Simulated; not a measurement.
# C_S (+1) in a 54-atom cell of ZnS (F-43m), part 2 of 2

How does the lattice of ZnS (F-43m) respond to C_S at charge +1, and which states lie at the filling edge? The model is a cell of 54 host atoms with 1 S taken out and 1 C put in.

Plane-wave PAW DFT, r2SCAN; relaxation and single points of a defect supercell at fixed charge in a uniform background.

So far: The structure; Relaxing the atoms, r2SCAN.

## Step 3: Single point on the relaxed structure

Level of this step: plane-wave PAW DFT, r2SCAN; single point of a charged defect supercell on the structure relaxed with r2SCAN; PAW set soft_1.

The relaxed structure is kept and the sampling changed to a 2×2×2 shifted mesh. This run also reports how far each state near the gap is spread, and the spin density at the nuclei.

The sampling is now a 2×2×2 shifted mesh.

qp1_M1.point/input.yaml

```yaml
crystal:
  checkpoint: "../qp1_M1.relax.run"
  host: checkpoint
total_charge: 1
basis:
  ecutwfc: 500
  xc_grid: 2
hamiltonian:
  xc: r2scan
  pseudopotentials: { kind: paw, paw: { folder: soft_1 } }
kpoints:
  mp_grid: { grid: [2, 2, 2], shift: [0.5, 0.5, 0.5] }
magnetization:
  spin_polarized: true
  initial_magnetization: 1
  spin_locking: { lock_magnetization: hard }
scf:
  occupations: { method: fermi_dirac, width: 0.01 }
  max_iter: 60
output:
  forces: true
  eigenvalues: true
  charged_corrections:
    epsilon: 6.09
    static_epsilon: 9.21
    defect_position: [0.25, 0.583333, 0.583333]
  eigenstates: { localisation: true }
  populations: true
  efg: {}
checkpoint:
  read: "../qp1_M1.relax.run"
  write: "../qp1_M1.point.run"
  compress: false
  write_wavefunctions: false
  write_every: 100000
```

Run with:

```bash
dft run input.yaml --threads 4 --pin off --max-ram 15073MiB --backend cpu --events-out ev --progress --plain --runs-dir out
```

Numbers of over 12 decimals in the logs are rounded to 6 here.

What it wrote:

```text
[...]
crystal.checkpoint: the structure is that of <dir>, a `relax` run, at its step 16: its result, under r2scan at a charge of 1 e; 54 atoms read, 0 with a starting moment; crystal.structure_sha256 for this input is
[...]
Crystal: 54 atoms, lattice volume = 1057.178 Å³
Basis set: ecut = 500 eV, 26813 PW (Γ), exchange–correlation on 180×180×180 points (8 copies of the dense FFT grid, shifted against one another)
Bands: 296, of which v1, the nominal top of the filled ones, is band 242 counted from 1 (241 counted from 0)
Symmetry: 1 space group operations
[...]
k-points: 4 of 8 (time reversal used)
[...]
Stability of the state it starts from, as read at its close in the collinear treatment: not read, because the mixer in use, unlike msr1, does not test its closes by its own steps (another_mixer); its run was given moments
Starting moments: Σ|m| = 1 μB on 54 of 54 sites; this step starts from the density that it was given
[...]
SCF iter   1: F=—  HF=-113647.891067 eV  |F-HF|=—  |Δ(HF+E_count)|=         —  Δρ=1.55e-3 (↑1.55e-3 ↓1.09e-3)  dr2=9.08e-2  dr2_τ=7.92e-4  dr2_m=4.42e-3  M=1.000 μB ∫|m|=2.361 μB  β_m=1.20  ethr=1.86e-5  ⟨swp⟩=13.4  Hψ=21745  notcnv=0  defer=27
[...]
spin=Collinear: Kerker preconditioning applied to the charge; magnetization (m = ρ↑ − ρ↓) channel mixes plain (no charge-response kernel on spin).
SCF iter   2: F=—  HF=-113647.893135 eV  |F-HF|=—  |Δ(HF+E_count)|=   2.07e-3  Δρ=9.85e-4 (↑9.85e-4 ↓8.42e-4)  dr2=5.44e-2  dr2_τ=6.12e-5  dr2_m=2.67e-4  M=1.000 μB ∫|m|=2.340 μB  β_m=1.20  ethr=1.86e-5  ⟨swp⟩=3.1  Hψ=4563  notcnv=0  defer=347  κ⁻¹=1.0e0(r=1)
[...]
SCF iter  18: F=-113647.885874 eV  HF=-113647.885875 eV  |F-HF|=4.35e-8  |Δ(HF+E_count)|=   4.37e-9  Δρ=1.08e-6 (↑9.76e-7 ↓1.08e-6)  dr2=7.76e-8  dr2_τ=1.36e-10  dr2_m=6.83e-10  M=1.000 μB ∫|m|=2.384 μB  ethr=2.07e-11  ⟨swp⟩=14.9  Hψ=14537  notcnv=0
SCF 1 converged in 18 iterations: F = -113647.885874 eV  dr2 = 7.76e-8
[...]
this state was not tested for a lower state beside it, because the mixer in use, unlike msr1, does not test its closes by its own steps (another_mixer; see scf.mixing.algorithm and scf.lower_state_search)
SCF converged after 18 iterations
Magnetization: 1.0000 μB (242.0000 up, 241.0000 down)
Absolute magnetization: 2.4002 μB (∫|ρ↑−ρ↓|, with the PAW one-centre terms)
[...]
Per-site moments (μB) at R_I (Å): [(-0.00372869, 0.958452), (-0.020930, 0.959695), (-0.00327376, 0.960111), [... 51 left out ...]
Free energy (F): -113647.885874 eV
[...]
Internal energy: -113647.880443 eV  (E = F + TS)
E sigma→0 (E₀):  -113647.883159 eV
Entropy (-TS):   -0.005431 eV (-0.101 meV/atom)
Fermi energy:    5.319581 (↑ 5.279375, ↓ 5.555426) eV
[...]
--- Forces (eV/Å), atoms counted from 1 ---
  atom   1  Zn     0.01851328     0.00489055     0.03360542
  atom   2  S     -0.00795539    -0.00428156    -0.03554802
  [... 3 atoms left out ...]
  atom   6  S     -0.00895123    -0.03756400    -0.00266785
  [... 3 atoms left out ...]
  atom  10  C     -0.00590852     0.01906876     0.03379727
  [... 3 atoms left out ...]
  atom  14  S     -0.00323071     0.03564748    -0.06324382
  [... 2 atoms left out ...]
  atom  17  Zn     0.12223709    -0.07317396    -0.00287091
  [... 4 atoms left out ...]
  atom  22  S      0.00722468    -0.03073127    -0.02881432
  [... 6 atoms left out ...]
  atom  29  Zn    -0.05206518     0.10999589     0.00620284
  [... 3 atoms left out ...]
  atom  33  Zn    -0.05386005    -0.06633810     0.06394255
  [... 1 atom left out ...]
  atom  35  Zn     0.06123255     0.05363672     0.01913733
  [... 12 atoms left out ...]
  atom  48  S     -0.04718928     0.00219728     0.00081720
  [... 3 atoms left out ...]
  atom  52  S     -0.04073962     0.01746276    -0.02831018
  [... 2 atoms left out ...]
  max |Σ_I F_I| component: 2.38e-3 eV/Å
--- PAW observables at the nuclei: V_zz in 10²¹ V/m², potentials from the cell's mean, atoms counted from 1 ---
  [... 10 lines on atoms farther from the defect left out ...]
  atom   6  S  V_zz =    +3.407691   η = 0.1951   by run symmetry: allowed
            electrostatic potential = -1632.390346 V   contact ρ = 19866.616552 e/Å³   contact ρ_s (e/Å³): all electrons +0.156997, valence +0.149643
  [... 6 lines on atoms farther from the defect left out ...]
  atom  10  C  V_zz =    -5.163209   η = 0.0194   by run symmetry: allowed
[...]
atom  14  S  V_zz =    +3.366573   η = 0.2106   by run symmetry: allowed
[...]
atom  17  Zn V_zz =    -1.886155   η = 0.4247   by run symmetry: allowed
[...]
atom  22  S  V_zz =    +3.358221   η = 0.1951   by run symmetry: allowed
[...]
atom  29  Zn V_zz =    -1.939545   η = 0.3521   by run symmetry: allowed
[...]
atom  33  Zn V_zz =    +1.827675   η = 0.8839   by run symmetry: allowed
[...]
atom  35  Zn V_zz =    -8.729955   η = 0.0215   by run symmetry: allowed
[...]
atom  48  S  V_zz =    +3.406822   η = 0.1872   by run symmetry: allowed
[...]
atom  52  S  V_zz =    +3.366543   η = 0.2009   by run symmetry: allowed
[...]
--- Charged-cell corrections in eV (Makov–Payne, q = +1.000 e, ε = 6.090 of the electrons, 9.210 with the ions) ---
[...]
E_corr1          = +0.335193  (monopole, q²α_M/2εL)
  F Makov-Payne    = n/a  (the rows are of the electrons' constant alone; dft place-levels tells what screens the charge)
[...]
--- Band table (eV; the first three rows and the last of 8) ---
[...]
[... further k-points left out ...]
--- Löwdin populations: 54 sites ---
  site symbol       q [e]    m [muB]
     0     Zn     10.6706    -0.0007
     1      S      7.0988    -0.0327
  [... 3 atoms left out ...]
     5      S      7.0837     0.0265
  [... 3 atoms left out ...]
     9      C      5.3724     1.2980
  [... 3 atoms left out ...]
    13      S      7.0830     0.0265
  [... 2 atoms left out ...]
    16     Zn     10.6652     0.0113
  [... 4 atoms left out ...]
    21      S      7.0839     0.0259
  [... 6 atoms left out ...]
    28     Zn     10.6657     0.0111
  [... 3 atoms left out ...]
    32     Zn     10.6654     0.0095
  [... 1 atom left out ...]
    34     Zn     10.6541    -0.0042
  [... 12 atoms left out ...]
    47      S      7.0837     0.0269
  [... 3 atoms left out ...]
    51      S      7.0839     0.0259
  [... 2 atoms left out ...]
  spilling = 0.010313 (of n_electrons = 483.000000)
```

Elapsed: 9.6 min, on 4 threads of Arm Neoverse V1, shared host; peak memory 8.1 GiB.

Under r2SCAN at a 2×2×2 shifted mesh the largest force component on this structure is 0.12 eV/Å, so it isn't at rest in these settings.

States next to the filling edge at the first k-point, on the run's own zero (eigenstates.tsv). The participation number counts the atoms that a state is spread over, of 54; bands count from 0.

| spin | band | energy (eV) | occupation | participation | largest share on | share |
| --- | --- | --- | --- | --- | --- | --- |
| down | 235 | 4.841 | 1.00 | 34.3 | S36 | 0.05 |
| down | 236 | 4.922 | 1.00 | 35.5 | S52 | 0.05 |
| down | 237 | 4.929 | 1.00 | 35.6 | S16 | 0.05 |
| down | 238 | 5.210 | 1.00 | 8.5 | C10 | 0.29 |
| down | 239 | 5.267 | 1.00 | 35.2 | S32 | 0.05 |
| down | 240 | 5.274 | 1.00 | 34.1 | S24 | 0.05 |
| down | 241 | 6.175 | 0.00 | 5.3 | C10 | 0.40 |
| down | 242 | 6.212 | 0.00 | 5.1 | C10 | 0.41 |
| down | 243 | 8.649 | 0.00 | 53.1 | Zn49 | 0.02 |
| down | 244 | 9.401 | 0.00 | 51.8 | Zn41 | 0.03 |
| down | 245 | 9.546 | 0.00 | 50.9 | Zn9 | 0.04 |
| up | 235 | 4.823 | 1.00 | 31.9 | C10 | 0.06 |
| up | 236 | 4.860 | 1.00 | 33.4 | C10 | 0.08 |
| up | 237 | 4.861 | 1.00 | 32.6 | C10 | 0.08 |
| up | 238 | 5.020 | 1.00 | 37.3 | C10 | 0.08 |
| up | 239 | 5.037 | 1.00 | 38.2 | C10 | 0.07 |
| up | 240 | 5.052 | 1.00 | 15.1 | C10 | 0.21 |
| up | 241 | 5.434 | 0.00 | 40.4 | C10 | 0.05 |
| up | 242 | 5.441 | 0.00 | 40.3 | C10 | 0.05 |
| up | 243 | 8.607 | 0.00 | 52.3 | C10 | 0.03 |
| up | 244 | 9.376 | 0.00 | 50.9 | Zn41 | 0.03 |
| up | 245 | 9.520 | 0.00 | 48.6 | Zn9 | 0.04 |

Valence electrons by atom (Löwdin), nearest atoms first, with the excess over far atoms of the same element, which can also hold differences between inequivalent host sites (the log counts sites from 0):

| atom | distance from the centre (Å) | electrons | excess |
| --- | --- | --- | --- |
| C10 | 0.12 | 5.372 | - |
| Zn17 | 2.09 | 10.665 | -0.006 |
| Zn33 | 2.09 | 10.665 | -0.006 |
| Zn29 | 2.10 | 10.666 | -0.006 |
| Zn35 | 2.10 | 10.654 | -0.018 |
| S6 | 3.74 | 7.084 | -0.022 |
| S48 | 3.74 | 7.084 | -0.022 |
| S22 | 3.75 | 7.084 | -0.021 |

The largest moments in the atoms' spheres: C10 0.68, Zn17 0.04, Zn29 0.04, Zn33 0.04, Zn35 0.02, S32 -0.02 μB.

From the caveats of place-levels on the r2SCAN run of this state at a 2×2×2 shifted mesh, each cut to its opening words:

- charge +1 (1 μB): it parts from the run at its places by a charge that spreads by about 2.2 Å along one vector (1.6 Å or more is wide), by its potential at epsilon 6.09, taken [...]
- charge +1 (1 μB): its displacements don't fall off away from the defect: farther atoms stand 0.011 Å off the host's places
- charge +1 (1 μB): its moments are held at its close (magnetization.spin_locking), by a field of 0.038 eV a Bohr magneton, and its energy and levels are of the state that this [...]
- charge +1 (1 μB): flagged: stability check not made

## Step 4: What came out

- charge: +1
- total moment: 1.00 μB, locked in the input
- energy over the lowest state of this charge, uncorrected: 0.21 eV
- energy gained in the first finished relaxation of this state as set up: 1.00 eV, from the randomly displaced start
- largest displacement from the ideal sites: 0.26 Å
- neighbours of C10: Zn 1.98, Zn 2.12, Zn 2.14, Zn 2.15, S 3.71, S 3.71, S 3.71, S 3.75, S 3.75, S 3.75, S 3.75, S 3.76, S 3.76 Å
- move of C10 off its site: 0.12 Å
- states at the filling edge: filled in part

What this shows: At charge +1 the cell relaxes by 1.00 eV from its start (a figure that depends in part on that start) in its first finished relaxation; after the last one (r2SCAN) atoms stand up to 0.26 Å from the ideal sites. place-levels (r2SCAN) holds charge +1 at 3 μB (lowest) and 1 μB (0.13 eV over the lowest), and puts (+1/0) at -0.08 eV above the valence top, with a gap of 2.70 eV. Another run of this charge, with another spin or start, lies 0.21 eV lower under r2SCAN at a 2×2×2 shifted mesh, so this is not the ground state. The energy fell by 0.995 eV from the randomly displaced start; against the sites as typed, Zn33 ends farthest off, by 0.26 Å, once the mean shift is taken out. Under r2SCAN at a 2×2×2 shifted mesh, some levels at the filling edge are filled in part, under a smearing of 0.01 eV. What this leaves open: r2SCAN makes the gap too small and tends to spread out bound carriers; force components of up to 0.12 eV/Å remain in a run at the final settings.

[Logs are printed without paths, hosts, clocks, repeated set-up lines and the standing remarks that a program may print on its own settings, such as how far it seeks lower states.]

[Hosts, paths, dates, database ids (printed as entryN), source tags and the programs' standing remarks are cut or masked in the printed files.]

[A defect's name tells the site on which it was built; relaxed atoms can leave that site.]

[For some hosts the program warned that the k-mesh of the response run may be too coarse for force constants and the static dielectric constant; such warnings are not shown here.]
